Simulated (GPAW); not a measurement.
**Ta: plasmons and their dispersion**

What would EELS show for Ta at finite q?

Calculated with GPAW 26.7.0; DFT, PBE, plane-wave PAW (GPAW data sets), scalar-relativistic, RPA, finite momentum transfer.

### 1. The starting structure

Symmetry: Im-3m, No. 229, cubic system. Conventional cell: a = 3.303 Å, b = 3.303 Å, c = 3.303 Å, α = 90.00°, β = 90.00°, γ = 90.00°. Ta has 8 Ta at 2.86 Å nearest.

### 2. Ground state

The self-consistent density comes first; it also tells whether there is a gap, which decides the occupations and the need for a Drude term.

This step: DFT, PBE, plane-wave PAW (GPAW data sets), scalar-relativistic, ground state (GPAW 26.7.0).

Input file gs.py:

```python
from ase import Atoms
from ase.dft.bandgap import bandgap
from gpaw import GPAW, PW, FermiDirac

atoms = Atoms(['Ta'],
              cell=[[-1.651280000000, 1.651280000000, 1.651280000000],
                    [1.651280000000, -1.651280000000, 1.651280000000],
                    [1.651280000000, 1.651280000000, -1.651280000000]],
              scaled_positions=[[0.000000000000, 0.000000000000, 0.000000000000]],
              pbc=[True, True, True])
atoms.calc = GPAW(mode=PW(500), xc='PBE', kpts={'size': (9, 9, 9), 'gamma': True},
                  occupations=FermiDirac(0.05), maxiter=150, txt='gs.txt')
print('energy (eV)', atoms.get_potential_energy())
print('Fermi level (eV)', atoms.calc.get_fermi_level())
print('valence electrons', atoms.calc.get_number_of_electrons())
print('gap (eV)', bandgap(atoms.calc, output=None)[0])
print('direct gap (eV)', bandgap(atoms.calc, direct=True, output=None)[0])
atoms.calc.write('gs.gpw')
```

Run with:

```bash
$ OMP_NUM_THREADS=1 python gs.py
```

Numbers of over 12 decimals in the logs are rounded to 6 here.

What it wrote:

```text
__  _  _
 | _ |_)|_||  |
 |__||  | ||/\| - 26.7.0

Versions:
  Python: 3.12.14
  ASE:    3.29.0
  Numpy:  2.5.5
  Scipy:  1.18.1
  Libxc:  7.0.0

Input parameters:
  mode=PW(ecut=500.0),
  kpts=MonkhorstPack(size=(9, 9, 9), gamma=True),
  maxiter=150,
  occupations=Occupations(name='fermi-dirac', width=0.05, fixmagmom=False),
  xc=XC(name='PBE')

Diagonalizing LCAO Hamiltonian
Converting LCAO to pw mode

       Ta

[...]
| band index |      eig [eV] | occ [0-2] |
|          0 |       -55.138 |     2.000 |
|          1 |       -21.288 |     2.000 |
|          2 |       -21.288 |     2.000 |
[...]
|         10 |        37.752 |     0.000 |
|         11 |        37.752 |     0.000 |

No gap
No difference between direct/indirect transitions

--- standard output ---
energy (eV) -9.844439
Fermi level (eV) 11.874114
valence electrons 13.0
gap (eV) 0.0
direct gap (eV) 0.0
[key lines of the parts left out:]
Converged in 7 steps
Free energy:      -9.853822
dipole moment: (-5.930490, -5.930490, -5.930490)  # |e|*Ang
```

Run time: 3.9 s. Hardware: 1 thread of Arm Neoverse V2, shared host; peak memory 0.12 GiB.

Numbers from this step:

* energy: -9.844 eV
* Fermi energy: 11.87 eV
* electrons: 13

There are states at the Fermi level within the smearing, so the occupations stay smeared.

### 3. Bands for the response

The response needs many more empty bands than the density does.

This step: DFT, PBE, plane-wave PAW (GPAW data sets), scalar-relativistic, bands at fixed density (GPAW 26.7.0).

Input file nscf.py:

```python
from ase.dft.bandgap import bandgap
from gpaw import GPAW, FermiDirac

calc = GPAW('gs.gpw').fixed_density(kpts={'size': (21, 21, 21), 'gamma': True}, nbands=25, convergence={'bands': 19},
                                    occupations=FermiDirac(0.05), txt='nscf.txt')
print('gap (eV)', bandgap(calc, output=None)[0])
print('direct gap (eV)', bandgap(calc, direct=True, output=None)[0])
print('top band over the Fermi level (eV)', min(calc.get_eigenvalues(kpt=k)[18] for k in range(len(calc.get_ibz_k_points()))) - calc.get_fermi_level())
calc.write('full.gpw', mode='all')
```

Run with:

```bash
$ OMP_NUM_THREADS=1 python nscf.py
```

What it wrote:

```text
Diagonalizing LCAO Hamiltonian
Converting LCAO to pw mode
convergence criteria:
- Maximum integral of absolute [eigenst]ate change: 4e-08 eV^2 / valence electron
maximum number of iterations: 150

SCF iterations
|iter     |      energy | eigst |  dens |
|iter:   1||             | +3.04 |       |
|iter:   2||             | +0.57 |       |
|iter:   3||             | -1.68 |       |
|iter:   4||             | -3.82 |       |
|iter:   5||             | -5.88 |       |
|iter:   6||             | -7.40 |       |
|iter:   7||             | -8.42c|       |
SCF steps: 7
  __  _  _
 | _ |_)|_||  |
 |__||  | ||/\| - 26.7.0

Versions:
  Python: 3.12.14
  ASE:    3.29.0
  Numpy:  2.5.5
  Scipy:  1.18.1
  Libxc:  7.0.0

Input parameters:
  mode=PW(ecut=500.0),
  convergence={'bands': 19},
  gpts=array([15, 15, 15]),
  kpts=MonkhorstPack(size=(21, 21, 21), gamma=True),
  maxiter=150,
  nbands=25,
  occupations=Occupations(name='fermi-dirac', width=0.05, fixmagmom=False),
  parallel={},
  xc=XC(name='PBE')

--- standard output ---
gap (eV) 0.0
direct gap (eV) 0.0
top band over the Fermi level (eV) 29.055822
```

Run time: 32 s. Hardware: 1 thread; peak memory 0.21 GiB.

### 4. Loss at finite momentum

The inverse dielectric function at finite momentum is what electrons and inelastic X-rays measure.

This step: DFT, PBE, plane-wave PAW (GPAW data sets), scalar-relativistic, RPA, finite momentum transfer (GPAW 26.7.0).

Input file eels.py:

```python
import numpy as np
from gpaw.response.df import DielectricFunction

df = DielectricFunction('full.gpw', frequencies={'type': 'nonlinear', 'domega0': 0.03, 'omega2': 8},
                        ecut=50,
                        eta=0.15,
                        nbands=19,
                        txt='df.txt')
for i, q_c in enumerate([[0.0476190476, 0.0000000000, 0.0000000000], [0.0952380952, 0.0000000000, 0.0000000000], [0.1428571429, 0.0000000000, 0.0000000000], [0.1904761905, 0.0000000000, 0.0000000000], [0.2857142857, 0.0000000000, 0.0000000000], [0.3333333333, 0.0000000000, 0.0000000000]]):
    df.get_eels_spectrum(xc='RPA', q_c=np.array(q_c), filename=f'eels_{i}.csv')
```

Run with:

```bash
$ OMP_NUM_THREADS=1 python eels.py
```

What it wrote:

```text
Using integrator: PointIntegrator
NonLinearFrequencyDescriptor(from 0.000 to 105.287 eV, 545 points)
Nonperiodic BCs:  [False False False]
Using integrator: PointIntegrator
NonLinearFrequencyDescriptor(from 0.000 to 105.287 eV, 545 points)
Nonperiodic BCs:  [False False False]
Using integrator: PointIntegrator

Calculating chi0 body with:
    Ground state adapter containing:
    Number of spins: 1
    Number of kpoints: 9261
    Number of irreducible kpoints: 286
    Number of completely occupied states: 5
    Number of partially occupied states: 8

    Linear response parametrization:
    q_c: [0.0476190476, 0.0, 0.0]
    Number of frequency points: 545
    Planewave cutoff: 50.0
    Number of bands: 19
    Number of planewaves: 13
    Broadening (eta): 0.15

Integrating chi0 body.

Symmetries of q_c:
    Direct symmetries (Uq -> q): 4
    Indirect symmetries (TUq -> q): 0
In total 4 allowed symmetries.

2541 groups of equivalent kpoints. 72.562358% reduction.

Integral kind: spectral function
```

Run time: 2 min. Hardware: 1 thread; peak memory 0.2 GiB.

Numbers from this step:

| Quantity | Value |
| --- | --- |
| centre of weight of the strongest loss peak in the window | 22.57 eV |

The momentum lies along (0.00, 0.71, 0.71); shown as far as the bands summed reach, 29 eV. The loss function −Im 1/ε(q,E) by energy loss; read off at these points:

```tsv
energy loss (eV)	q = 0.13 Å⁻¹	q = 0.26 Å⁻¹	q = 0.38 Å⁻¹	q = 0.51 Å⁻¹	q = 0.77 Å⁻¹	q = 0.90 Å⁻¹
0.0	0	0	0	0	0	0
1.0	0.00848	0.0140	0.0171	0.0198	0.0233	0.0228
2.0	0.0716	0.0504	0.0446	0.0461	0.0495	0.0512
3.0	0.0590	0.0619	0.0522	0.0502	0.0441	0.0464
4.0	0.0712	0.0679	0.0671	0.0629	0.0724	0.0809
5.0	0.0497	0.0545	0.0616	0.0734	0.0998	0.110
6.0	0.0531	0.0579	0.0713	0.0838	0.107	0.123
7.0	0.0885	0.0946	0.102	0.108	0.140	0.144
8.0	0.178	0.170	0.163	0.146	0.165	0.166
9.0	0.196	0.221	0.234	0.244	0.227	0.228
10.0	0.228	0.229	0.284	0.331	0.354	0.337
11.0	0.275	0.273	0.278	0.316	0.341	0.340
12.0	0.313	0.324	0.301	0.276	0.315	0.333
13.0	0.374	0.366	0.353	0.314	0.298	0.294
14.0	0.402	0.372	0.333	0.328	0.294	0.287
15.0	0.362	0.357	0.363	0.362	0.334	0.313
16.0	0.362	0.403	0.418	0.394	0.362	0.338
17.0	0.458	0.454	0.495	0.490	0.448	0.421
18.0	0.459	0.484	0.525	0.548	0.539	0.522
19.0	0.847	0.823	0.788	0.743	0.695	0.694
20.0	1.61	1.53	1.45	1.32	1.14	0.963
21.0	2.15	1.99	1.88	1.71	1.45	1.22
22.0	3.92	3.70	3.23	2.59	1.79	1.52
22.4	4.50	4.36	3.80	3.16	2.04	1.64
22.7	4.81	4.08	3.93	3.47	2.17	1.90
22.9	4.59	3.79	3.84	3.50	2.30	1.96
23.0	4.27	3.69	3.68	3.42	2.35	1.98
24.0	2.34	2.49	2.71	2.28	2.11	1.69
25.0	1.24	1.31	1.48	1.69	1.63	1.51
26.0	0.572	0.638	0.797	0.935	1.30	1.35
27.0	0.330	0.367	0.446	0.530	0.802	0.945
28.0	0.227	0.268	0.339	0.419	0.651	0.697
```

The loss function −Im 1/ε(q,E) (q = 0.13 Å⁻¹) has its highest peak at 22.7 eV.

### 5. Summary of results

```json
{
 "centre of weight of the strongest loss peak in the window (loss at finite momentum, q = 0.13 per Å)": "22.6 eV"
}
```

**Reading.** At q = 0.13 Å⁻¹ the loss function has distinct maxima near 22.7 eV. Loss at finite momentum: the centre of weight of the main loss peak, taken over the points above half height, moves from 22.6 eV at q = 0.13 Å⁻¹ to 23.6 eV at 0.90 Å⁻¹. Heights and fine structure depend on the k-mesh and the broadening typed. Spin-orbit coupling is left out although heavy atoms are present. The window ends at 29 eV, and stronger loss can lie above it. 

[Machine, clock and banner lines and Python warnings are left out of the logs.]

[Logs are printed without paths, hosts, clocks, repeated set-up lines and the standing remarks that a program may print on its own settings, such as how far it seeks lower states.]

[Hosts, paths, dates, database ids (printed as entryN), source tags and the programs' standing remarks are cut or masked in the printed files.]
